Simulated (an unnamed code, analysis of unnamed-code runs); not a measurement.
# Charge state −1 of Na_i (8-fold void) in Na2WO4 (Fd-3m)

One charge state (−1) of a self-interstitial in Na2WO4 (Fd-3m), run in a cell of 56 host atoms with 1 Na put in.

Main program and level: unnamed code; plane-wave PAW DFT, PBEsol; relaxation and single points of a defect supercell at fixed charge in a uniform background.

**1. Set-up**

The cell holds 57 atoms: 17 Na, 8 W and 32 O. Its edges and angles: a = 9.109 Å, b = 9.109 Å, c = 9.109 Å, α = 90.0°, β = 90.0°, γ = 90.0°. It derives from Na2WO4 (space group Fd-3m). Nearest the centre at fractional (0.250, 0.250, 0.250): Na57 at 0.00 Å, Na1 at 1.97 Å, Na13 at 1.97 Å, Na5 at 1.97 Å, Na9 at 1.97 Å, O41 at 2.16 Å, O45 at 2.16 Å, O49 at 2.16 Å. The cell carries charge −1.

Known beforehand: the electronic dielectric constant, 2.87, and the static one, 6.09, from a response run on this crystal (DFPT, PBEsol) at that run's own cell.

The cell's shortest repeat is 9.1 Å.

The run is spin-polarised, with the moment locked to 2 μB.

**2. Relaxation, PBEsol**

Random displacements of about 0.05 Å break the site symmetry at the start, so that the relaxation can reach a distorted minimum if there is one. Forces are taken at the zone centre alone. The cell holds 1 electron more than the neutral one, with a uniform background that keeps it neutral on the whole. The moment is locked at 2 μB to get this spin state; other moments, where tried, are runs of their own.

qm1_M2.relax_smeared/input.yaml reads:

```yaml
crystal:
  lattice:
    - [9.1091061, 0.0, 0.0]
    - [0.0, 9.1091061, 0.0]
    - [0.0, 0.0, 9.1091061]
  atoms:
    - { symbol: Na, position: [0.125, 0.375, 0.375] }
    - { symbol: Na, position: [0.125, 0.875, 0.875] }
    - { symbol: Na, position: [0.625, 0.375, 0.875] }
    - { symbol: Na, position: [0.625, 0.875, 0.375] }
    - { symbol: Na, position: [0.375, 0.125, 0.375] }
    - { symbol: Na, position: [0.375, 0.625, 0.875] }
    - { symbol: Na, position: [0.875, 0.125, 0.875] }
    - { symbol: Na, position: [0.875, 0.625, 0.375] }
    - { symbol: Na, position: [0.375, 0.375, 0.125] }
    - { symbol: Na, position: [0.375, 0.875, 0.625] }
    - { symbol: Na, position: [0.875, 0.375, 0.625] }
    - { symbol: Na, position: [0.875, 0.875, 0.125] }
    - { symbol: Na, position: [0.125, 0.125, 0.125] }
    - { symbol: Na, position: [0.125, 0.625, 0.625] }
    - { symbol: Na, position: [0.625, 0.125, 0.625] }
    - { symbol: Na, position: [0.625, 0.625, 0.125] }
    - { symbol: W, position: [0.25, 0.25, 0.75] }
    - { symbol: W, position: [0.25, 0.75, 0.25] }
    - { symbol: W, position: [0.75, 0.25, 0.25] }
    - { symbol: W, position: [0.75, 0.75, 0.75] }
    - { symbol: W, position: [0.0, 0.0, 0.5] }
    - { symbol: W, position: [0.0, 0.5, 0.0] }
    - { symbol: W, position: [0.5, 0.0, 0.0] }
    - { symbol: W, position: [0.5, 0.5, 0.5] }
    - { symbol: O, position: [0.36328797, 0.13671203, 0.63671203] }
    - { symbol: O, position: [0.36328797, 0.63671203, 0.13671203] }
    - { symbol: O, position: [0.86328797, 0.13671203, 0.13671203] }
    - { symbol: O, position: [0.86328797, 0.63671203, 0.63671203] }
    - { symbol: O, position: [0.13671203, 0.36328797, 0.63671203] }
    - { symbol: O, position: [0.13671203, 0.86328797, 0.13671203] }
    - { symbol: O, position: [0.63671203, 0.36328797, 0.13671203] }
    - { symbol: O, position: [0.63671203, 0.86328797, 0.63671203] }
    - { symbol: O, position: [0.13671203, 0.13671203, 0.86328797] }
    - { symbol: O, position: [0.13671203, 0.63671203, 0.36328797] }
    - { symbol: O, position: [0.63671203, 0.13671203, 0.36328797] }
    - { symbol: O, position: [0.63671203, 0.63671203, 0.86328797] }
    - { symbol: O, position: [0.36328797, 0.36328797, 0.86328797] }
    - { symbol: O, position: [0.36328797, 0.86328797, 0.36328797] }
    - { symbol: O, position: [0.86328797, 0.36328797, 0.36328797] }
    - { symbol: O, position: [0.86328797, 0.86328797, 0.86328797] }
    - { symbol: O, position: [0.38671203, 0.11328797, 0.11328797] }
    - { symbol: O, position: [0.38671203, 0.61328797, 0.61328797] }
    - { symbol: O, position: [0.88671203, 0.11328797, 0.61328797] }
    - { symbol: O, position: [0.88671203, 0.61328797, 0.11328797] }
    - { symbol: O, position: [0.11328797, 0.38671203, 0.11328797] }
    - { symbol: O, position: [0.11328797, 0.88671203, 0.61328797] }
    - { symbol: O, position: [0.61328797, 0.38671203, 0.61328797] }
    - { symbol: O, position: [0.61328797, 0.88671203, 0.11328797] }
    - { symbol: O, position: [0.11328797, 0.11328797, 0.38671203] }
    - { symbol: O, position: [0.11328797, 0.61328797, 0.88671203] }
    - { symbol: O, position: [0.61328797, 0.11328797, 0.88671203] }
    - { symbol: O, position: [0.61328797, 0.61328797, 0.38671203] }
    - { symbol: O, position: [0.38671203, 0.38671203, 0.38671203] }
    - { symbol: O, position: [0.38671203, 0.88671203, 0.88671203] }
    - { symbol: O, position: [0.88671203, 0.38671203, 0.88671203] }
    - { symbol: O, position: [0.88671203, 0.88671203, 0.38671203] }
  supercell: [1, 1, 1]
  defects: [{ interstitial: { symbol: Na, position: [0.25, 0.25, 0.25] } }]
total_charge: -1
basis:
  ecutwfc: 420
  xc_grid: 2
hamiltonian:
  xc: pbesol
kpoints:
  mp_grid: { grid: [1, 1, 1] }
magnetization:
  spin_polarized: true
  initial_magnetization: 2
  spin_locking: { lock_magnetization: hard }
scf:
  occupations: { method: fermi_dirac, width: 0.01 }
  max_iter: 60
output:
  forces: true
  charged_corrections: { epsilon: 2.87, static_epsilon: 6.09 }
relax:
  f_tol: 0.01
  max_steps: 80
  random_displacement: { amplitude: 0.05, seed: 765 }
checkpoint:
  write: "../qm1_M2.relax_smeared.run"
  compress: false
  write_wavefunctions: true
  write_every: 100000
```

The run is started by

```bash
> dft run input.yaml --threads 4 --pin off --max-ram 7536MiB --backend cpu --events-out ev --progress --plain --runs-dir out
```

Numbers of over 12 decimals in the logs are rounded to 6 here.

What it wrote:

```text
[... repeated set-up lines and file paths are left out, and long positions are rounded to six places ...]
Engine: dft, aarch64-unknown-linux-gnu
Pseudopotentials: kind: paw
Pseudopotential: Na, paw, valence charge 9, recommended cutoff 420 eV (normal), Na.paw
Pseudopotential: W, paw, valence charge 14, recommended cutoff 420 eV (normal), W.paw
Pseudopotential: O, paw, valence charge 6, recommended cutoff 420 eV (normal), O.paw
Functional definition: PBEsol
  exchange = pbesol_x
  correlation = pbesol_c
Crystal: 57 atoms, lattice volume = 755.835 Å³
Basis set: ecut = 420 eV, 14771 PW (Γ), exchange–correlation on 128×128×128 points (8 copies of the dense FFT grid, shifted against one another)
Bands: 287, of which v1, the nominal top of the filled ones, is band 229 counted from 1 (228 counted from 0)
Symmetry: 1 space group operations
k-points: 1
Non-local potential: Na, projectors of the file, l = 0: 3, l = 1: 2, l = 2: 1
Non-local potential: W, projectors of the file, l = 0: 3, l = 1: 2, l = 2: 2, l = 3: 1
Non-local potential: O, projectors of the file, l = 0: 2, l = 1: 2, l = 2: 1
PAW form: soft (Blöchl's): semilocal exchange-correlation on the pseudo side does not see the compensation charge
PAW frozen core: Na, regenerated for the run's functional, and the local potential with it (the file was generated under x = pbe(κ = 0.804, μ = 0.219515), c = pbe(β = 0.066725))
PAW frozen core: W, regenerated for the run's functional, and the local potential with it (the file was generated under x = pbe(κ = 0.804, μ = 0.219515), c = pbe(β = 0.066725))
PAW frozen core: O, regenerated for the run's functional, and the local potential with it (the file was generated under x = pbe(κ = 0.804, μ = 0.219515), c = pbe(β = 0.066725))
PAW one-centre angular grid: Na, 110 points (default); XC on 64 Gauss nodes
PAW one-centre angular grid: W, 590 points (default); XC on 64 Gauss nodes
PAW one-centre angular grid: O, 110 points (default); XC on 64 Gauss nodes
Initial density: superposition of atomic densities (chi_scale 0.1, normalization cell, long waves kept (reshape's long-wave potential 0.45 eV rms))
Starting moments: Σ|m| = 2 μB on 57 of 57 sites
Initial wavefunctions: pseudopotential atomic-orbital guess
Functional: x = pbesol(κ = 0.804, μ = 0.123457), c = pbesol(β = 0.046)
SCF iter   1: F=—  HF=-125085.246646 eV  |F-HF|=—  |Δ(HF+E_count)|=         —  Δρ=4.66e-2 (↑4.66e-2 ↓4.57e-2)  dr2=1.34e2  dr2_m=7.69e-2  M=2.000 μB ∫|m|=2.003 μB  β_m=0.30  ethr=3.10e-3  ⟨swp⟩=6.0  Hψ=2210  notcnv=0  defer=6
preconditioner: auto → Resta (q_TF=auto, 2.510 Å⁻¹)  ε∞=6.6  [insulator: Δε(μ)=0.405 eV  Ē_g=7.952 eV  σ=0.010 eV  W_gap=1.00  n_scr=202 (ndim 8)  ℏωp=18.8 eV  f_vac=0.000  D(μ)=0.00/eV (n_scr^D=0)  ε∞_Penn≈6.6]
spin=Collinear: Resta preconditioning applied to the charge; magnetization (m = ρ↑ − ρ↓) channel mixes plain (no charge-response kernel on spin).
SCF iter   2: F=—  HF=-125092.326459 eV  |F-HF|=—  |Δ(HF+E_count)|=    7.08e0  Δρ=3.09e-2 (↑3.09e-2 ↓3.08e-2)  dr2=6.69e1  dr2_m=2.47e-2  M=2.000 μB ∫|m|=2.009 μB  β_m=0.61  ethr=3.10e-3  ⟨swp⟩=3.0  Hψ=1044  notcnv=0  defer=105
SCF iter   3: F=—  HF=-125113.493705 eV  |F-HF|=—  |Δ(HF+E_count)|=    2.12e1  Δρ=9.48e-3 (↑9.48e-3 ↓9.33e-3)  dr2=4.70e0  dr2_m=4.03e-2  M=2.000 μB ∫|m|=2.021 μB  β_m=0.70  ethr=3.10e-3  ⟨swp⟩=3.5  Hψ=1061  notcnv=0  defer=100
SCF iter   4: F=—  HF=-125112.346511 eV  |F-HF|=—  |Δ(HF+E_count)|=    1.15e0  Δρ=3.72e-3 (↑3.72e-3 ↓3.40e-3)  dr2=5.61e-1  dr2_m=3.99e-3  M=2.000 μB ∫|m|=2.024 μB  β_m=0.82  ethr=1.03e-3  ⟨swp⟩=6.0  Hψ=1151  notcnv=0  defer=100
SCF iter   5: F=—  HF=-125112.626449 eV  |F-HF|=—  |Δ(HF+E_count)|=   2.80e-1  Δρ=1.73e-3 (↑1.73e-3 ↓1.60e-3)  dr2=9.23e-2  dr2_m=7.47e-4  M=2.000 μB ∫|m|=2.037 μB  β_m=0.91  ethr=1.23e-4  ⟨swp⟩=6.0  Hψ=1053  notcnv=0  defer=101
SCF iter   6: F=—  HF=-125112.613485 eV  |F-HF|=—  |Δ(HF+E_count)|=         —  Δρ=8.94e-4 (↑8.56e-4 ↓8.94e-4)  dr2=1.95e-2  dr2_m=2.27e-4  M=2.000 μB ∫|m|=2.048 μB  β_m=0.91  ethr=2.01e-5  ⟨swp⟩=7.0  Hψ=1143  notcnv=0  defer=94
SCF iter   7: F=—  HF=-125112.625684 eV  |F-HF|=—  |Δ(HF+E_count)|=   1.22e-2  Δρ=3.20e-4 (↑3.20e-4 ↓2.04e-4)  dr2=1.78e-3  dr2_m=1.26e-4  M=2.000 μB ∫|m|=2.049 μB  β_m=0.90  ethr=4.26e-6  ⟨swp⟩=3.5  Hψ=872  notcnv=0  defer=98
SCF iter   8: F=—  HF=-125112.626182 eV  |F-HF|=—  |Δ(HF+E_count)|=   4.98e-4  Δρ=1.24e-4 (↑1.24e-4 ↓7.80e-5)  dr2=2.79e-4  dr2_m=1.60e-5  M=2.000 μB ∫|m|=2.049 μB  β_m=0.92  ethr=3.88e-7  ⟨swp⟩=5.0  Hψ=1105  notcnv=0  defer=94
SCF iter   9: F=—  HF=-125112.626277 eV  |F-HF|=—  |Δ(HF+E_count)|=   9.57e-5  Δρ=4.66e-5 (↑4.66e-5 ↓3.19e-5)  dr2=4.42e-5  dr2_m=2.67e-6  M=2.000 μB ∫|m|=2.050 μB  β_m=0.91  ethr=6.09e-8  ⟨swp⟩=2.0  Hψ=978  notcnv=0  defer=94
SCF iter  10: F=—  HF=-125112.626289 eV  |F-HF|=—  |Δ(HF+E_count)|=   1.17e-5  Δρ=2.56e-5 (↑2.56e-5 ↓1.38e-5)  dr2=1.41e-5  dr2_m=8.84e-7  M=2.000 μB ∫|m|=2.050 μB  β_m=0.95  ethr=9.65e-9  ⟨swp⟩=2.0  Hψ=1033  notcnv=0  defer=94
SCF iter  11: F=—  HF=-125112.626292 eV  |F-HF|=—  |Δ(HF+E_count)|=   2.68e-6  Δρ=1.12e-5 (↑1.12e-5 ↓8.85e-6)  dr2=2.88e-6  dr2_m=9.66e-8  M=2.000 μB ∫|m|=2.050 μB  β_m=0.93  ethr=3.07e-9  ⟨swp⟩=2.0  Hψ=1008  notcnv=0  defer=94
SCF iter  12: F=—  HF=-125112.626293 eV  |F-HF|=—  |Δ(HF+E_count)|=   7.35e-7  Δρ=3.94e-6 (↑3.94e-6 ↓2.96e-6)  dr2=3.99e-7  dr2_m=1.37e-8  M=2.000 μB ∫|m|=2.050 μB  β_m=0.93  ethr=6.30e-10  ⟨swp⟩=2.0  Hψ=904  notcnv=0  defer=94
SCF iter  13: F=—  HF=-125112.626293 eV  |F-HF|=—  |Δ(HF+E_count)|=   1.84e-7  Δρ=9.50e-6 (↑9.50e-6 ↓1.48e-6)  dr2=1.60e-6  dr2_m=1.47e-7  M=2.000 μB ∫|m|=2.050 μB  β_m=0.91  ethr=8.71e-11  ⟨swp⟩=1.0  Hψ=1599  notcnv=0
SCF iter  14: F=-125112.626293 eV  HF=-125112.626293 eV  |F-HF|=5.28e-8  |Δ(HF+E_count)|=   4.49e-8  Δρ=1.83e-6 (↑1.83e-6 ↓6.72e-7)  dr2=7.74e-8  dr2_m=4.75e-9  M=2.000 μB ∫|m|=2.050 μB  ethr=8.71e-11  ⟨swp⟩=2.0  Hψ=1037  notcnv=0
SCF 1 converged in 14 iterations: F = -125112.626293 eV  dr2 = 7.74e-8
  greatest PAW one-centre occupation: 1.001 electrons in one spin orbital (limit 2), on the Na atom at site 8 (counted from 0), in its partial waves of l = 1
relax step   1: F+E_penalty+E_count = -125112.62629270 eV  Δ(F+E_penalty+E_count) = +0.000e0 eV  max|allowed force component| = 4.485e0 eV/Å  Δτ_max = 0.0000 Å  (14 SCF iters, dr2 threshold 2.50e-6 eV, accepted)
[... the SCF cycles and remarks between the steps are left out from here to the last step ...]
[...]
relax step  16: F+E_penalty+E_count = -125115.89452120 eV  Δ(F+E_penalty+E_count) = -3.886e-3 eV  max|allowed force component| = 4.658e-2 eV/Å  Δτ_max = 0.0164 Å  (11 SCF iters, accepted)
relax step  17: F+E_penalty+E_count = -125115.89598665 eV  Δ(F+E_penalty+E_count) = -1.465e-3 eV  max|allowed force component| = 3.903e-2 eV/Å  Δτ_max = 0.0312 Å  (10 SCF iters, dr2 threshold 1.56e-6 eV, accepted)
relax step  18: F+E_penalty+E_count = -125115.89697633 eV  Δ(F+E_penalty+E_count) = -9.897e-4 eV  max|allowed force component| = 1.334e-2 eV/Å  Δτ_max = 0.0111 Å  (9 SCF iters, dr2 threshold 1.07e-6 eV, accepted)
relax step  19: F+E_penalty+E_count = -125115.89702553 eV  Δ(F+E_penalty+E_count) = -4.920e-5 eV  max|allowed force component| = 1.692e-2 eV/Å  Δτ_max = 0.0056 Å  (9 SCF iters, accepted)
SCF iter   1: F=—  HF=-125115.895549 eV  |F-HF|=—  |Δ(HF+E_count)|=         —  Δρ=1.82e-4 (↑1.82e-4 ↓1.82e-4)  dr2=5.17e-4  dr2_m=1.78e-5  M=2.000 μB ∫|m|=2.076 μB  β_m=0.65  ethr=1.04e-6  ⟨swp⟩=4.5  Hψ=1260  notcnv=0  defer=94
SCF iter   2: F=—  HF=-125115.897260 eV  |F-HF|=—  |Δ(HF+E_count)|=   1.71e-3  Δρ=7.78e-5 (↑7.56e-5 ↓7.78e-5)  dr2=1.04e-4  dr2_m=2.62e-6  M=2.000 μB ∫|m|=2.076 μB  β_m=0.65  ethr=1.13e-7  ⟨swp⟩=2.0  Hψ=842  notcnv=0  defer=94
SCF iter   3: F=—  HF=-125115.897239 eV  |F-HF|=—  |Δ(HF+E_count)|=   2.11e-5  Δρ=1.79e-5 (↑1.79e-5 ↓1.20e-5)  dr2=6.83e-6  dr2_m=4.58e-7  M=2.000 μB ∫|m|=2.076 μB  β_m=0.71  ethr=2.28e-8  ⟨swp⟩=2.0  Hψ=936  notcnv=0  defer=94
SCF iter   4: F=—  HF=-125115.897241 eV  |F-HF|=—  |Δ(HF+E_count)|=   1.67e-6  Δρ=8.96e-6 (↑8.96e-6 ↓5.77e-6)  dr2=2.10e-6  dr2_m=9.41e-8  M=2.000 μB ∫|m|=2.076 μB  β_m=0.86  ethr=1.49e-9  ⟨swp⟩=2.0  Hψ=856  notcnv=0  defer=94
SCF iter   5: F=—  HF=-125115.897241 eV  |F-HF|=—  |Δ(HF+E_count)|=   7.33e-7  Δρ=3.81e-6 (↑3.81e-6 ↓2.56e-6)  dr2=1.95e-7  dr2_m=2.50e-8  M=2.000 μB ∫|m|=2.077 μB  β_m=0.93  ethr=4.58e-10  ⟨swp⟩=2.0  Hψ=990  notcnv=0  defer=94
SCF iter   6: F=—  HF=-125115.897241 eV  |F-HF|=—  |Δ(HF+E_count)|=   9.69e-8  Δρ=1.96e-6 (↑1.96e-6 ↓9.09e-7)  dr2=6.84e-8  dr2_m=6.14e-9  M=2.000 μB ∫|m|=2.077 μB  β_m=0.96  ethr=4.26e-11  ⟨swp⟩=2.0  Hψ=1022  notcnv=0  defer=94
iter 7 did not close the SCF: its close was put off for a magnetic moment that had not settled (scf_convergence_deferred on its scf_iter line)
SCF iter   7: F=-125115.897241 eV  HF=-125115.897242 eV  |F-HF|=7.45e-8  |Δ(HF+E_count)|=   3.57e-8  Δρ=1.66e-6 (↑1.66e-6 ↓1.13e-6)  dr2=8.75e-8  dr2_m=2.00e-9  M=2.000 μB ∫|m|=2.077 μB  β_m=0.93  ethr=1.49e-11  ⟨swp⟩=1.5  Hψ=1678  notcnv=0
SCF iter   8: F=-125115.897242 eV  HF=-125115.897242 eV  |F-HF|=1.66e-9  |Δ(HF+E_count)|=   8.44e-9  Δρ=4.19e-7 (↑4.19e-7 ↓2.50e-7)  dr2=2.80e-9  dr2_m=2.35e-10  M=2.000 μB ∫|m|=2.077 μB  ethr=1.49e-11  ⟨swp⟩=1.0  Hψ=1374  notcnv=0
SCF 20 converged in 8 iterations: F = -125115.897242 eV  dr2 = 2.80e-9
relax step  20: F+E_penalty+E_count = -125115.89724152 eV  Δ(F+E_penalty+E_count) = -2.160e-4 eV  max|allowed force component| = 5.747e-3 eV/Å  Δτ_max = 0.0037 Å  (8 SCF iters, accepted)
NSCF: frozen V_eff on 1 k-points
the band table was solved once a step of the walk had ended and its energy, with any forces and stress, was formed, with the checks that follow a solve (2068 applications of the Hamiltonian). They found nothing against the state; [...]
SCF converged after 8 iterations
Stability checked in part: among states of this total moment the steps that led to this state did not find it unstable. No probe was made; neither looks for a lower state of another moment (fixed_total_moment; see scf.lower_state_search)
Magnetization: 2.0000 μB (230.0000 up, 228.0000 down)
Absolute magnetization: 2.0831 μB (∫|ρ↑−ρ↓|, with the PAW one-centre terms)
Spin contamination: 0.0027 ħ² per cell (⟨S²⟩ above its minimum at these occupations)
Per-site moments (μB) at R_I (Å): [(0.00393115, 0.916679), (0.00161283, 0.945505), (0.00349933, 0.970580), [... 54 left out ...]
Free energy (F): -125115.897242 eV
Harris-Foulkes:  -125115.897242 eV  (|F-HF|=1.66e-9)
Internal energy: -125115.895714 eV  (E = F + TS)
E sigma→0 (E₀):  -125115.896478 eV
Entropy (-TS):   -0.001527 eV (-0.027 meV/atom)
Fermi energy:    9.481244 (↑ 9.621569, ↓ 7.160320) eV
--- Per-component energies (eV) ---
  E_band       = -5888.865737
  E_kinetic    = 11237.588599
  E_local      = -40945.056918  (includes V_loc(G=0)·N_el)
  E_nonlocal   = 3543.316791
  E_hartree    = 14410.322874
  E_xc         = -5100.874407
  E_vxc        = -5735.831091  (∫ρ·V_xc dr)
  E_paw        = -76666.182328  (= ΣΔE_a)
  E_vpaw       = -2809.607637  (= ΣTr[D̂ρ^β])
  E_aug_tail   = 0.078466  (compensation charges beyond the density's cutoff)
  E_ewald      = -31598.922137
  E_core_change = 3.833345  (= ΣΔE_core)
  E_smearing   = -0.001527  (= −TS)
  E_closure    = -0.000000  (closes the sum)
  E_deformation_potential = -14.543803  (in the stress; not in F)
  Σ components = -125115.897242   (vs F -125115.897242, Δ=0.00e0)
--- Forces (eV/Å), atoms counted from 1 ---
  atom   1  Na    -0.00070279     0.00052508     0.00015181
  atom   2  Na     0.00060994    -0.00012125    -0.00062481
  [... 2 atoms left out ...]
  atom   5  Na    -0.00012948     0.00114714     0.00036679
  [... 3 atoms left out ...]
  atom   9  Na    -0.00006037     0.00068239    -0.00050157
  [... 3 atoms left out ...]
  atom  13  Na    -0.00098144     0.00241406    -0.00102697
  [... 11 atoms left out ...]
  atom  25  O      0.00323649    -0.00207470    -0.00297906
  [... 15 atoms left out ...]
  atom  41  O     -0.00207686    -0.00050622     0.00165519
  [... 3 atoms left out ...]
  atom  45  O     -0.00119880     0.00062362    -0.00102237
  [... 3 atoms left out ...]
  atom  49  O      0.00107970    -0.00085610    -0.00107409
  [... 3 atoms left out ...]
  atom  53  O     -0.00031156     0.00129709    -0.00017582
  [... 3 atoms left out ...]
  atom  57  Na     0.00197955    -0.00574864     0.00004528
  max |Σ_I F_I| component: 1.13e-4 eV/Å
--- Charged-cell corrections in eV (Makov–Payne, q = -1.000 e, ε = 6.090) ---
  F (periodic)     = -125115.897242  (uncorrected; the corrections below are reported, never added to it)
  E_corr1          = +0.368242  (monopole, q²α_M/2εL)
  F Makov-Payne    = -125115.528999  (F + E_corr1; no measured alignment; for a localised charge, not one spread in a band: unchecked)
  no potential alignment in this run, which stands beside a crystal: run the host's input off dft write-host-input, and read the two finished runs by dft place-levels (neither reads a slab, a wire or a sheet, whose cell leaves a vacuum)
--- Band table (eV) ---
  k-point 0 ↑: bands = ["-68.3416", "-68.3413", "-68.3355", "-68.3015", [... 279 left out ...] "14.4872", "14.5459", "14.6026", "14.6245"]
  k-point 0 ↓: bands = ["-68.3264", "-68.3230", "-68.3227", "-68.2734", [... 279 left out ...] "14.5868", "14.6114", "14.6526", "14.6703"]
--- Relaxed structure (20 steps of the walk, 17 accepted, 0 SCFs on fresh bases) ---
  F+E_penalty+E_count = -125115.89724152 eV   max|allowed force component| = 5.747e-3 eV/Å
  atoms:
    - { symbol: Na, position: [0.109325, 0.419902, 0.390434] }
    - { symbol: Na, position: [0.124261, 0.865962, 0.873156] }
    [... 2 atoms left out ...]
    - { symbol: Na, position: [0.397025, 0.092948, 0.398169] }
    [... 3 atoms left out ...]
    - { symbol: Na, position: [0.389691, 0.421220, 0.110077] }
    [... 3 atoms left out ...]
    - { symbol: Na, position: [0.101328, 0.092124, 0.102499] }
    [... 11 atoms left out ...]
    - { symbol: O, position: [0.364739, 0.138563, 0.639197] }
    [... 15 atoms left out ...]
    - { symbol: O, position: [0.383027, 0.105014, 0.116325] }
    [... 3 atoms left out ...]
    - { symbol: O, position: [0.119999, 0.392997, 0.120523] }
    [... 3 atoms left out ...]
    - { symbol: O, position: [0.115896, 0.106130, 0.383425] }
    [... 3 atoms left out ...]
    - { symbol: O, position: [0.378831, 0.392375, 0.379352] }
    [... 3 atoms left out ...]
    - { symbol: Na, position: [0.249666, 0.245852, 0.249150] }
```

The job ended after 4.8 min (4 threads of Arm Neoverse V2, shared host; peak memory 1.6 GiB).

The steps of the relaxation:

| step | energy less that of the first step (eV) | largest force component (eV/Å) |
| --- | --- | --- |
| 1 | 0.0000 | 4.4845 |
| 2 | -2.0427 | 1.2836 |
| 3 | -3.0654 | 0.3857 |
| 4 | -3.0973 | 0.2418 |
| 5 | -3.0724 | 0.6124 |
| 6 | -3.2236 | 0.1827 |
| 7 | -3.2256 | 0.1402 |
| 8 | -3.2524 | 0.0502 |
| 9 | -3.2562 | 0.0340 |
| 10 | -3.2570 | 0.0306 |
| 11 | -3.2586 | 0.0482 |
| 12 | -2.9825 | 0.6985 |
| 13 | -3.2608 | 0.0441 |
| 14 | -3.2643 | 0.0549 |
| 15 | -3.2634 | 0.0776 |
| 16 | -3.2682 | 0.0466 |
| 17 | -3.2697 | 0.0390 |
| 18 | -3.2707 | 0.0133 |
| 19 | -3.2707 | 0.0169 |
| 20 | -3.2709 | 0.0057 |

Relaxation steps 5, 12, 15 were tried and not accepted.

The atoms that moved most (Å, from the sites as typed, ahead of the random displacement, the mean shift of all atoms taken out):

| atom | dx | dy | dz | length |
| --- | --- | --- | --- | --- |
| Na9 | 0.139 | 0.417 | -0.136 | 0.460 |
| Na1 | -0.138 | 0.405 | 0.141 | 0.450 |
| Na13 | -0.211 | -0.304 | -0.205 | 0.422 |
| Na5 | 0.206 | -0.296 | 0.211 | 0.418 |
| O26 | 0.097 | 0.241 | -0.096 | 0.277 |
| O34 | -0.094 | 0.233 | 0.095 | 0.269 |
| O30 | -0.114 | -0.109 | -0.112 | 0.194 |
| O38 | 0.111 | -0.104 | 0.113 | 0.190 |

The largest force component ends at 0.0057 eV/Å, within the tolerance of 0.01 eV/Å. The energy fell by 3.27 eV, counted from the randomly displaced start.

Neighbours of Na57 at the end:

| atom | distance (Å) |
| --- | --- |
| O45 | 2.136 |
| O53 | 2.138 |
| O41 | 2.141 |
| O49 | 2.145 |
| Na13 | 2.360 |
| Na5 | 2.363 |
| Na9 | 2.405 |
| Na1 | 2.409 |

[end of part 1 of 2]

[Logs are printed without paths, hosts, clocks, repeated set-up lines and the standing remarks that a program may print on its own settings, such as how far it seeks lower states.]

[Hosts, paths, dates, database ids (printed as entryN), source tags and the programs' standing remarks are cut or masked in the printed files.]

[A defect's name tells the site on which it was built; relaxed atoms can leave that site.]

[For some hosts the program warned that the k-mesh of the response run may be too coarse for force constants and the static dielectric constant; such warnings are not shown here.]
